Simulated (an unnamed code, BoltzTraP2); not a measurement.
# Band extrema and thermoelectric coefficients of SrGaSnH

Wanted: the gap, valleys, effective masses and constant-relaxation-time transport of SrGaSnH.

Main program and level: unnamed code; DFT LDA, scalar-relativistic, plane waves, PAW.

## 1. The starting structure

The structure is trigonal, space group P3m1 (No. 156). Conventional cell: a = 4.483 Å, b = 4.483 Å, c = 5.191 Å, α = 90.00°, β = 90.00°, γ = 120.00°. Nearest to Sr lie 3 H at 2.61 Å. Ga has 1 H at 1.74 Å and 3 Sn at 2.70 Å nearest. Nearest to Sn lie 3 Ga at 2.70 Å. Nearest to H lie 1 Ga at 1.74 Å and 3 Sr at 2.61 Å. Farther neighbours are not listed.

## 2. A first look on a coarse mesh

A cheap first run: it tells metal from semiconductor and sets the mesh and the occupations of what follows.

Contents of input.yaml:

```yaml
crystal:
  lattice:
    - [4.4829, 0.0, 0.0]
    - [-2.24145, 3.882305, 0.0]
    - [0.0, 0.0, 5.1912]
  atoms:
    - { symbol: Sr, position: [0.0, 0.0, 0.0] }
    - { symbol: Ga, position: [0.666667, 0.333333, 0.6006] }
    - { symbol: Sn, position: [0.333333, 0.666667, 0.4521] }
    - { symbol: H, position: [0.666667, 0.333333, 0.9366] }
kpoints:
  mp_grid: { grid: [6, 6, 4] }
hamiltonian:
  xc: lda
scf:
  occupations: { method: gaussian, width: 0.1 }
output:
  forces: true
  stress: true
  eigenvalues: true
```

Command:

```
> dft run input.yaml --threads 2 --pin off --max-ram 5120MiB --backend cpu --events-out ev --progress --plain --runs-dir out
```

Numbers of over 12 decimals in the logs are rounded to 6 here.

The program printed:

```text
Warning: the atoms were moved onto the symmetric positions of the space group found under crystal.symmetry.tolerance 1.0e-5 (fractional; no operation is sought that the atoms, as they stand in a round, miss by more than twice it, and no atom is moved by as much as it), and the run uses the moved positions. Before a round's move an operation carried an atom to 5.60e-6 Å from where it should land, the largest such dist [...]
Engine: dft, x86_64-unknown-linux-gnu
Pseudopotentials: kind: paw
Pseudopotential: Sr, paw, valence charge 10, recommended cutoff 420 eV (normal), Sr.paw
Pseudopotential: Ga, paw, valence charge 13, recommended cutoff 420 eV (normal), Ga.paw
Pseudopotential: Sn, paw, valence charge 14, recommended cutoff 420 eV (normal), Sn.paw
Pseudopotential: H, paw, valence charge 1, recommended cutoff 420 eV (normal), H.paw
Functional definition: SPW92
  exchange = slater_x
  correlation = pw_c
Crystal: 4 atoms, lattice volume = 90.348 Å³
Basis set: ecut = 420 eV, 1811 PW (Γ)
Bands: 23, of which v1, the nominal top of the filled ones, is band 19 counted from 1 (18 counted from 0)
Symmetry: 6 space group operations
Space group: P3m1 (ITA 156), of the structure as read, at distance tolerance 4.5e-5 Å
k-points: 24 of 144 (time reversal used)
Non-local potential: Sr, projectors of the file, l = 0: 3, l = 1: 2, l = 2: 2
Non-local potential: Ga, projectors of the file, l = 0: 2, l = 1: 2, l = 2: 3, l = 3: 1
Non-local potential: Sn, projectors of the file, l = 0: 2, l = 1: 2, l = 2: 2, l = 3: 2
Non-local potential: H, projectors of the file, l = 0: 2, l = 1: 1
PAW form: soft (Blöchl's): semilocal exchange-correlation on the pseudo side does not see the compensation charge
PAW frozen core: Sr, regenerated for the run's functional, and the local potential with it (the file was generated under x = pbe(κ = 0.804, μ = 0.219515), c = pbe(β = 0.066725))
PAW frozen core: Ga, regenerated for the run's functional, and the local potential with it (the file was generated under x = pbe(κ = 0.804, μ = 0.219515), c = pbe(β = 0.066725))
PAW frozen core: Sn, regenerated for the run's functional, and the local potential with it (the file was generated under x = pbe(κ = 0.804, μ = 0.219515), c = pbe(β = 0.066725))
PAW one-centre angular grid: Sr, 110 points (default); XC on 64 Gauss nodes
PAW one-centre angular grid: Ga, 590 points (default); XC on 64 Gauss nodes
PAW one-centre angular grid: Sn, 590 points (default); XC on 64 Gauss nodes
PAW one-centre angular grid: H, 110 points (default); XC on 64 Gauss nodes
Initial density: superposition of atomic densities (neutral atoms: chi_scale 0, normalization atom), corrected by the library's trained network
Initial wavefunctions: pseudopotential atomic-orbital guess
Functional: x = slater, c = lda
SCF iter   1: F=—  HF=-13048.473108 eV  |F-HF|=—  |Δ(HF+E_count)|=         —  Δρ=7.25e-3  dr2=3.27e-2  ethr=1.77e-3  ⟨swp⟩=7.6  Hψ=3068  notcnv=0
preconditioner: auto → Resta (q_TF=auto, 2.362 Å⁻¹)  ε∞=3.0  [insulator: Δε(μ)=0.245 eV  Ē_g=16.519 eV  σ=0.100 eV  W_gap=0.91  n_scr=20 (ndim 8)  ℏωp=23.4 eV  f_vac=0.000  D(μ)=0.05/eV (n_scr^D=0)  ε∞_Penn≈3.0]
SCF iter   2: F=—  HF=-13048.463001 eV  |F-HF|=—  |Δ(HF+E_count)|=   1.01e-2  Δρ=3.27e-3  dr2=6.09e-3  ethr=8.60e-5  ⟨swp⟩=1.9  Hψ=800  notcnv=0
SCF iter   3: F=—  HF=-13048.461464 eV  |F-HF|=—  |Δ(HF+E_count)|=   1.54e-3  Δρ=4.42e-4  dr2=1.65e-4  ethr=1.60e-5  ⟨swp⟩=2.1  Hψ=968  notcnv=0
SCF iter   4: F=—  HF=-13048.461439 eV  |F-HF|=—  |Δ(HF+E_count)|=   2.50e-5  Δρ=1.94e-4  dr2=2.77e-5  ethr=4.35e-7  ⟨swp⟩=2.0  Hψ=985  notcnv=0
SCF iter   5: F=—  HF=-13048.461431 eV  |F-HF|=—  |Δ(HF+E_count)|=   7.98e-6  Δρ=6.26e-5  dr2=2.79e-6  ethr=7.30e-8  ⟨swp⟩=2.0  Hψ=984  notcnv=0
SCF iter   6: F=—  HF=-13048.461429 eV  |F-HF|=—  |Δ(HF+E_count)|=   1.62e-6  Δρ=2.18e-5  dr2=6.19e-7  ethr=7.34e-9  ⟨swp⟩=2.0  Hψ=791  notcnv=0
SCF iter   7: F=-13048.461429 eV  HF=-13048.461429 eV  |F-HF|=2.13e-8  |Δ(HF+E_count)|=   2.70e-7  Δρ=7.16e-6  dr2=6.15e-8  ethr=2.63e-10  ⟨swp⟩=5.0  Hψ=2811  notcnv=0
SCF 1 converged in 7 iterations: F = -13048.461429 eV  dr2 = 6.15e-8
  greatest PAW one-centre occupation: 0.994 electrons in one spin orbital (limit 2), on the Ga atom at site 1 (counted from 0), in its partial waves of l = 2
SCF converged after 7 iterations
Free energy (F): -13048.461429 eV
Harris-Foulkes:  -13048.461429 eV  (|F-HF|=2.13e-8)
Internal energy: -13048.461180 eV  (E = F + TS)
E sigma→0 (E₀):  -13048.461305 eV
Entropy (-TS):   -0.000248 eV (-0.062 meV/atom)
Fermi energy:    8.260003 eV
--- Per-component energies (eV) ---
  E_band       = -272.077090
  E_kinetic    = 562.198246
  E_local      = -3940.179300  (includes V_loc(G=0)·N_el)
  E_nonlocal   = 604.167402
  E_hartree    = 1822.449007
  E_xc         = -627.755328
  E_vxc        = -330.041388  (∫ρ·V_xc dr)
  E_paw        = -8505.212486  (= ΣΔE_a)
  E_vpaw       = -813.125316  (= ΣTr[D̂ρ^β])
  E_aug_tail   = -0.001235  (compensation charges beyond the density's cutoff)
  E_ewald      = -2966.574999
  E_core_change = 2.447514  (= ΣΔE_core)
  E_smearing   = -0.000248  (= −TS)
  E_closure    = -0.000000  (closes the sum)
  Σ components = -13048.461429   (vs F -13048.461429, Δ=0.00e0)
--- Forces (eV/Å), atoms counted from 1 ---
  atom   1  Sr    -0.00000000     0.00000000    -0.04913264
  atom   2  Ga     0.00000000     0.00000000     0.02762109
  atom   3  Sn     0.00000000    -0.00000000     0.08990874
  atom   4  H     -0.00000000    -0.00000000    -0.06839191
  max |Σ_I F_I| component: 5.29e-6 eV/Å
--- Stress (GPa, compression-positive) ---
       -4.112058       0.000000      -0.000000
        0.000000      -4.112058      -0.000000
       -0.000000       0.000000      -3.739471
  P = ⅓ Tr σ = -3.9879 GPa (-39.879 kbar)
--- Band table (eV; the first three rows and the last of 24) ---
  k-point 0: bands = [... 15 lower, 3.2607, 6.1411, 7.5234, 7.5234, 8.7430, 11.0370, 11.0370, 11.3394]
  k-point 1: bands = [... 15 lower, 2.4710, 6.8795, 7.7635, 7.7635, 8.8906, 10.0969, 10.0969, 11.1551]
  k-point 2: bands = [... 15 lower, 1.7914, 7.8351, 8.1266, 8.1266, 8.3704, 9.4796, 9.4796, 10.6214]
  k-point 23: bands = [... 15 lower, 0.9669, 3.9897, 5.1993, 6.5564, 9.5431, 11.5624, 11.5627, 12.2215]
```

Elapsed: 2.3 s, on 2 threads of Intel Xeon 6975P-C (Granite Rapids), shared host; peak memory 0.41 GiB; 3.5 s of CPU time.

A gap read on the k-mesh alone can miss the band edges.

Numbers from this step:

- free energy: -13048.4614 eV
- energy at zero smearing: -13048.4613 eV
- pressure: -3.988 GPa
- energy per atom: -3262.1153 eV
- volume per atom: 22.59 Å³
- VBM k: 0, 0, -0.5
- CBM k: 0, 0, -0.5
- gap on the ground-state mesh: 0.2437 eV
- direct gap on the ground-state mesh: 0.2437 eV

Force by atom:

```csv
atom,x (eV/Å),y (eV/Å),z (eV/Å),size
Sr1,0.0000,0.0000,-0.0491,0.0491
Ga2,0.0000,0.0000,0.0276,0.0276
Sn3,0.0000,0.0000,0.0899,0.0899
H4,0.0000,0.0000,-0.0684,0.0684
```

The cell starts stretched (-4.0 GPa), and the mesh shows a gap of 0.24 eV.

## 3. Relaxing the structure, smearing width 0.01 eV

Gaps and masses hang on the geometry, which is therefore relaxed at this level first.

input.yaml, the sections that differ from step 2:

```yaml
kpoints:
  mp_grid: { grid: [9, 9, 8] }
scf:
  occupations: { method: gaussian, width: 0.01 }
relax:
  adjacent_minimum: "off"
  f_tol: 0.005
  max_steps: 80
  cell: { stress_tol: 0.05 }
# crystal, hamiltonian, output: as in step 2
```

The program printed:

```text
[...]
Crystal: 4 atoms, lattice volume = 90.348 Å³
Basis set: ecut = 420 eV, 1811 PW (Γ)
Bands: 23, of which v1, the nominal top of the filled ones, is band 19 counted from 1 (18 counted from 0)
Symmetry: 6 space group operations
[...]
k-points: 81 of 648 (time reversal used)
[...]
SCF iter   1: F=—  HF=-13048.488670 eV  |F-HF|=—  |Δ(HF+E_count)|=         —  Δρ=7.34e-3  dr2=3.38e-2  ethr=1.77e-3  ⟨swp⟩=8.3  Hψ=10882  notcnv=0
[...]
SCF iter   7: F=-13048.476812 eV  HF=-13048.476812 eV  |F-HF|=1.16e-8  |Δ(HF+E_count)|=   2.22e-7  Δρ=7.54e-6  dr2=6.39e-8  ethr=2.63e-10  ⟨swp⟩=3.9  Hψ=8411  notcnv=0
SCF 1 converged in 7 iterations: F = -13048.476812 eV  dr2 = 6.39e-8
[...]
relax step   1: F+E_penalty+E_count = -13048.47681154 eV  Δ(F+E_penalty+E_count) = +0.000e0 eV  max|allowed force component| = 9.453e-2 eV/Å  Δτ_max = 0.0000 Å  P = -3.951 GPa  Ω = 90.348 Å³  (7 SCF iters, dr2 threshold 1.00e-7 eV, accepted)
Crystal: 4 atoms, lattice volume = 79.707 Å³
Basis set: ecut = 420 eV, 1523 PW (Γ)
[...]
iter 1 solved again at ethr=1.81e-4 eV; its pass at ethr=3.10e-3 eV (dr2=6.87e-2 eV) is discarded
[...]
SCF iter   6: F=-13048.559887 eV  HF=-13048.559887 eV  |F-HF|=2.11e-8  |Δ(HF+E_count)|=   8.37e-7  Δρ=1.95e-5  dr2=3.26e-7  ethr=1.05e-9  ⟨swp⟩=6.1  Hψ=11229  notcnv=0
SCF 2 converged in 6 iterations: F = -13048.559887 eV  dr2 = 3.26e-7
relax step   2: F+E_penalty+E_count = -13048.55988687 eV  Δ(F+E_penalty+E_count) = -8.308e-2 eV  max|allowed force component| = 3.551e-1 eV/Å  Δτ_max = 0.0733 Å  P = +1.502 GPa  Ω = 79.707 Å³  energy of the carried Pulay correction = +2.182e-3 eV  (6 SCF iters, dr2 threshold 4.00e-7 eV, accepted)
Crystal: 4 atoms, lattice volume = 81.460 Å³
Basis set: ecut = 420 eV, 1583 PW (Γ)
[...]
SCF iter   7: F=-13048.556092 eV  HF=-13048.556092 eV  |F-HF|=1.62e-8  |Δ(HF+E_count)|=   3.70e-9  Δρ=7.19e-6  dr2=3.91e-8  ethr=1.05e-9  ⟨swp⟩=7.0  Hψ=9526  notcnv=0
SCF 3 converged in 7 iterations: F = -13048.556092 eV  dr2 = 3.91e-8
relax step   3: F+E_penalty+E_count = -13048.55609176 eV  Δ(F+E_penalty+E_count) = +3.795e-3 eV  max|allowed force component| = 4.816e-1 eV/Å  Δτ_max = 0.1573 Å  P = +0.608 GPa  Ω = 81.460 Å³  energy of the carried Pulay correction = +1.804e-3 eV  (7 SCF iters, dr2 threshold 4.00e-7 eV, rejected (line search))
[...]
relax step   4: F+E_penalty+E_count = -13048.58769585 eV  Δ(F+E_penalty+E_count) = -2.781e-2 eV  max|allowed force component| = 6.576e-2 eV/Å  Δτ_max = 0.0596 Å  P = -0.327 GPa  Ω = 82.262 Å³  energy of the carried Pulay correction = +1.633e-3 eV  (10 SCF iters, accepted)
[...]
relax step   5: F+E_penalty+E_count = -13048.58842076 eV  Δ(F+E_penalty+E_count) = -7.249e-4 eV  max|allowed force component| = 5.050e-2 eV/Å  Δτ_max = 0.0012 Å  P = -0.089 GPa  Ω = 81.875 Å³  energy of the carried Pulay correction = +1.715e-3 eV  (4 SCF iters, dr2 threshold 4.00e-7 eV, accepted)
[...]
relax step   6: F+E_penalty+E_count = -13048.58889936 eV  Δ(F+E_penalty+E_count) = -4.786e-4 eV  max|allowed force component| = 3.335e-2 eV/Å  Δτ_max = 0.0034 Å  P = +0.038 GPa  Ω = 81.648 Å³  energy of the carried Pulay correction = +1.764e-3 eV  (5 SCF iters, dr2 threshold 1.59e-7 eV, accepted)
[...]
relax step   7: F+E_penalty+E_count = -13048.58918107 eV  Δ(F+E_penalty+E_count) = -2.817e-4 eV  max|allowed force component| = 1.334e-2 eV/Å  Δτ_max = 0.0045 Å  P = +0.053 GPa  Ω = 81.618 Å³  energy of the carried Pulay correction = +1.770e-3 eV  (5 SCF iters, dr2 threshold 6.95e-8 eV, accepted)
[...]
relax step   8: F+E_penalty+E_count = -13048.58921422 eV  Δ(F+E_penalty+E_count) = -3.315e-5 eV  max|allowed force component| = 3.819e-3 eV/Å  Δτ_max = 0.0028 Å  P = +0.013 GPa  Ω = 81.702 Å³  energy of the carried Pulay correction = +1.752e-3 eV  (5 SCF iters, dr2 threshold 1.11e-8 eV, accepted)
[...]
SCF iter   6: F=-13048.587746 eV  HF=-13048.587746 eV  |F-HF|=1.27e-11  |Δ(HF+E_count)|=  3.15e-10  Δρ=1.90e-7  dr2=1.31e-11  ethr=1.00e-12  ⟨swp⟩=5.1  Hψ=7647  notcnv=0
SCF 9 converged in 6 iterations: F = -13048.587746 eV  dr2 = 1.31e-11
relax step   9: F+E_penalty+E_count = -13048.58774568 eV  Δ(F+E_penalty+E_count) = +1.469e-3 eV  max|allowed force component| = 3.340e-3 eV/Å  Δτ_max = 0.0000 Å  P = +0.004 GPa  Ω = 81.702 Å³  stress off target by 9.26e-3 GPa  SCF on the basis re-selected at this cell (its energy is not comparable with the rows above)  (6 SCF iters)
basis re-selected at this cell: Δ(F+E_penalty+E_count) = +1.469e-3 eV, ΔP = -0.009 GPa vs the last step (what re-selecting the basis moved, of the pressure what is left beyond the Pulay correction that the steps carried, after the strain that the cell walked since its last selection, with what the two solves' SCF thresholds leave and, on support functions, any second-order correction that the steps lacked; it is no m [...]
SCF converged after 6 iterations
Free energy (F): -13048.587746 eV
[...]
Internal energy: -13048.587746 eV  (E = F + TS)
E sigma→0 (E₀):  -13048.587746 eV
Fermi energy:    9.467771 eV
[...]
--- Forces (eV/Å), atoms counted from 1 ---
  atom   1  Sr     0.00000000    -0.00000000     0.00077137
  atom   2  Ga     0.00000000    -0.00000000    -0.00333970
  atom   3  Sn     0.00000000     0.00000000     0.00059426
  atom   4  H      0.00000000     0.00000000     0.00197422
  max |Σ_I F_I| component: 1.59e-7 eV/Å
--- Stress (GPa, compression-positive) ---
        0.000643      -0.000000      -0.000000
       -0.000000       0.000643       0.000000
       -0.000000       0.000000       0.009262
  P = ⅓ Tr σ = 0.0035 GPa (0.035 kbar)
--- Band table (eV; the first three rows and the last of 81) ---
  k-point 0: bands = [... 15 lower, 4.4357, 7.3613, 8.4867, 8.4867, 10.0262, 12.3116, 12.3116, 12.6741]
  k-point 1: bands = [... 15 lower, 4.1258, 7.6155, 8.5620, 8.5620, 10.1416, 11.8442, 11.8442, 12.7461]
  k-point 2: bands = [... 15 lower, 3.4843, 8.1464, 8.7742, 8.7742, 10.3410, 11.2407, 11.2407, 12.4705]
  k-point 80: bands = [... 15 lower, 1.8987, 4.8459, 6.1507, 7.5912, 10.9596, 13.0502, 13.0659, 13.6512]
--- Relaxed structure (8 steps of the walk, 7 accepted, 1 SCFs on fresh bases) ---
  F+E_penalty+E_count = -13048.58774568 eV   max|allowed force component| = 3.340e-3 eV/Å   (the final SCF, on the basis selected at the relaxed cell)
  cell:  # Å, volume = 81.7025 Å³
    - [4.372956, 0, -4.2624457728419484e-17]
    - [-2.186478, 3.787091, 2.1312228864209736e-17]
    - [-4.935914096096013e-17, 0, 4.933491]
  atoms:
    - { symbol: Sr, position: [6.445085319717896e-17, -2.775557561562892e-17, -0.00210267] }
    - { symbol: Ga, position: [0.666667, 0.333333, 0.597601] }
    - { symbol: Sn, position: [0.333333, 0.666667, 0.448308] }
    - { symbol: H, position: [0.666667, 0.333333, 0.945494] }
```

Elapsed: 40 s, on 2 threads; peak memory 0.54 GiB; 79 s of CPU time.

Step by step:

```csv
step,energy less that of the first step (eV),largest force component (eV/Å),pressure (GPa),volume (Å³)
1,0.0000,0.0945,-3.95,90.35
2,-0.0831,0.3551,1.50,79.71
3,-0.0793,0.4816,0.61,81.46
4,-0.1109,0.0658,-0.33,82.26
5,-0.1116,0.0505,-0.09,81.87
6,-0.1121,0.0333,0.04,81.65
7,-0.1124,0.0133,0.05,81.62
8,-0.1124,0.0038,0.01,81.70
9*,-0.1109,0.0033,0.00,81.70
```

Relaxation steps marked * repeat the geometry before them on a plane-wave basis chosen anew for their cell, so energy and pressure can jump there. Relaxation step 3 was tried and not accepted.

Forces are held to the 6 operations that the run works with; a distortion that breaks them can't arise in this run.

```csv
"conventional cell, symmetrised",before,after,change
a (Å),4.483,4.373,-2.5 %
b (Å),4.483,4.373,-2.5 %
c (Å),5.191,4.933,-5.0 %
volume (Å³/atom),22.59,20.43,-9.6 %
```

The atoms that moved most (Å, as changes of fractional coordinates times the final cell):

```csv
atom,dx,dy,dz,length
H4,0.000,0.000,0.044,0.044
Sn3,0.000,0.000,-0.019,0.019
Ga2,0.000,0.000,-0.015,0.015
Sr1,0.000,0.000,-0.010,0.010
```

Final coordinates:

```cif
data_structure
_symmetry_space_group_name_H-M 'P 1'
_symmetry_Int_Tables_number 1
_cell_length_a 4.3730
_cell_length_b 4.3730
_cell_length_c 4.9335
_cell_angle_alpha 90.000
_cell_angle_beta 90.000
_cell_angle_gamma 120.000
_cell_volume 81.70
loop_
_atom_site_label
_atom_site_type_symbol
_atom_site_fract_x
_atom_site_fract_y
_atom_site_fract_z
_atom_site_occupancy
Sr1 Sr 0.00000 0.00000 0.99790 1
Ga2 Ga 0.66667 0.33333 0.59760 1
Sn3 Sn 0.33333 0.66667 0.44831 1
H4 H 0.66667 0.33333 0.94549 1
```

This step gave:

* free energy: -13048.5877 eV
* pressure: 0.003516 GPa
* energy per atom: -3262.1469 eV
* volume per atom: 20.43 Å³
* CBM k: 0, 0.4444, -0.125
* gap on the ground-state mesh: 0.4764 eV
* direct gap on the ground-state mesh: 0.6854 eV

The relaxation ends with a largest force component of 0.0033 eV/Å and a pressure of 0.00 GPa.

## 4. Relaxing the structure, smearing width 0.02 eV

This relaxation starts from the cell in which the run before ended, with a plane-wave basis chosen for that cell.

input.yaml, the sections that differ from step 3:

```yaml
crystal:
  lattice:
    - [4.3729560412, 0.0, 0.0]
    - [-2.1864780206, 3.7870910213, 0.0]
    - [0.0, 0.0, 4.9334907929]
  atoms:
    - { symbol: Sr, position: [0.0, 0.0, -0.0021026737] }
    - { symbol: Ga, position: [0.6666666667, 0.3333333333, 0.5976009285] }
    - { symbol: Sn, position: [0.3333333333, 0.6666666667, 0.44830821] }
    - { symbol: H, position: [0.6666666667, 0.3333333333, 0.9454935352] }
scf:
  occupations: { method: gaussian, width: 0.02 }
output:
  forces: true
  stress: true
  eigenvalues: true
  write_density: true
  write_potential: true
  elf: true
  volumetric_format: npy
# kpoints, hamiltonian, relax: as in step 3
```

The program printed:

```text
[...]
Crystal: 4 atoms, lattice volume = 81.702 Å³
Basis set: ecut = 420 eV, 1583 PW (Γ)
Bands: 23, of which v1, the nominal top of the filled ones, is band 19 counted from 1 (18 counted from 0)
Symmetry: 6 space group operations
[...]
k-points: 81 of 648 (time reversal used)
[...]
--- Relaxed structure (1 steps of the walk, 1 accepted, 1 SCFs on fresh bases) ---
[...]
cell:  # Å, volume = 81.7025 Å³
    - [4.372956, 0.0, 0.0]
    - [-2.186478, 3.787091, 0.0]
    - [0.0, 0.0, 4.9334907929]
  atoms:
[...]
- { symbol: Ga, position: [0.666667, 0.333333, 0.5976009285] }
    - { symbol: Sn, position: [0.333333, 0.666667, 0.44830821] }
    - { symbol: H, position: [0.666667, 0.333333, 0.9454935352] }
[key lines of the parts left out:]
SCF converged after 6 iterations
Free energy (F): -13048.587746 eV
Fermi energy:    9.467391 eV
P = ⅓ Tr σ = 0.0035 GPa (0.035 kbar)
```

Wall time 9.5 s (2 threads); peak memory 0.5 GiB.

Little changed from the start: no atom moved by 0.005 Å and no cell edge by 0.1 %.

## 5. Tighter thresholds

The runs that follow take small differences, which need a base closer to rest than an ordinary relaxation gives.

input.yaml, the sections that differ from step 4:

```yaml
scf:
  occupations: { method: fixed }
output:
  forces: true
  stress: true
  eigenvalues: true
relax:
  adjacent_minimum: "off"
  f_tol: 0.001
  max_steps: 60
  cell: { stress_tol: 0.01 }
# crystal, kpoints, hamiltonian: as in step 4
```

The program printed:

```text
[...]
Crystal: 4 atoms, lattice volume = 81.702 Å³
Basis set: ecut = 420 eV, 1583 PW (Γ)
Bands: 23, of which v1, the nominal top of the filled ones, is band 19 counted from 1 (18 counted from 0)
Symmetry: 6 space group operations
[...]
k-points: 81 of 648 (time reversal used)
[...]
--- Relaxed structure (4 steps of the walk, 3 accepted, 1 SCFs on fresh bases) ---
[...]
cell:  # Å, volume = 81.7058 Å³
    - [4.372892, 0, 0]
    - [-2.186446, 3.787036, 0]
    - [0, 0, 4.933836]
  atoms:
[...]
- { symbol: Ga, position: [0.666667, 0.333333, 0.597538] }
    - { symbol: Sn, position: [0.333333, 0.666667, 0.448345] }
    - { symbol: H, position: [0.666667, 0.333333, 0.945472] }
[key lines of the parts left out:]
SCF converged after 9 iterations
Free energy (F): -13048.587747 eV
Fermi energy:    9.229031 eV
P = ⅓ Tr σ = 0.0021 GPa (0.021 kbar)
```

Run time: 22 s. Hardware: 2 threads; peak memory 0.51 GiB; 42 s of CPU time.

Little changed from the start: no atom moved by 0.005 Å and no cell edge by 0.1 %.

This step gave:

```yaml
pressure: 0.002145 GPa
gap_on_the_ground_state_mesh: 0.4763 eV
```

[end of part 1 of 3]

[Launcher and loader lines and one remark on files are left out of these logs.]

[Logs are printed without paths, hosts, clocks, repeated set-up lines and the standing remarks that a program may print on its own settings, such as how far it seeks lower states.]

[Hosts, paths, dates, database ids (printed as entryN), source tags and the programs' standing remarks are cut or masked in the printed files.]
